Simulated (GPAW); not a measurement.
# CaS (Fm-3m): refractive index against wavelength

The refractive index of CaS (Fm-3m) below the direct gap (3.20 eV on the mesh) is read from one computed spectrum, n = √(Re ε).

Cell: a, b, c = 4.021, 4.021, 4.021 Å (primitive vectors), 2 atoms.

Method: GPAW 26.7.0, PBE, RPA, k-mesh 11×11×11, local fields up to 50 eV, Lorentzian half width 0.15 eV.

Launch of the response step: `OMP_NUM_THREADS=1 python df.py`. The run took 62 s, its band step included, on 1 thread of Arm Neoverse V1 (shared host).

```
wavelength (nm)  photon energy E (eV)       n
           2000                 0.620  2.1736
           1550                 0.800  2.1801
           1310                 0.946  2.1867
           1064                 1.165  2.1989
            850                 1.459  2.2205
            700                 1.771  2.2510
            633                 1.959       ?
```

In the single-oscillator model n² − 1 = E₀E_d/(E₀² − E²), so 1/(n² − 1) = E₀/E_d − E²/(E₀E_d) is linear in E².

Working, on the rows shown:

| x = E² (eV²) | y = 1/(n² − 1) |
| --- | --- |
| 0.384302 | 0.26849 |
| 0.639837 | 0.266465 |
| 0.895757 | 0.264434 |
| 1.35784 | 0.260745 |
| 2.12762 | 0.254413 |
| 3.13716 | 0.245881 |

Means: x̄ = 1.4238, ȳ = 0.26007. Σ(x − x̄)(y − ȳ) = -0.04441, Σ(x − x̄)² = 5.409. Slope = -0.04441 / 5.409 = -0.008209; intercept = ȳ − slope · x̄ = 0.27176. Turned back into n, the line misses the rows shown by at most 0.00046.

Q: What does the fit predict for the withheld row, and how well does it do?

A: At x = 3.8364 the line gives y = 0.24027, that is 2.2720. The run gave 2.2740, so the extrapolation is off by 0.002, 2.0 % of the range in the table.

Refitted with all rows, the slope is -0.008313 and the intercept 0.27187. These give E₀ = √(intercept/−slope) = 5.72 eV and E_d = E₀/intercept = 21.0 eV; E₀ is 1.8 times the direct gap. The electronic limit at long wavelengths, without lattice vibrations, is n = √(1 + 1/intercept) = 2.163. The cell comes from an older database entry, whose edges can be off by a per cent or so. Excitons are left out; PBE gaps are as a rule too small. The values come from a sum over the points of one k-mesh and carry its error, which grows as the direct gap shrinks.

[Logs are printed without paths, hosts, clocks, repeated set-up lines and the standing remarks that a program may print on its own settings, such as how far it seeks lower states.]
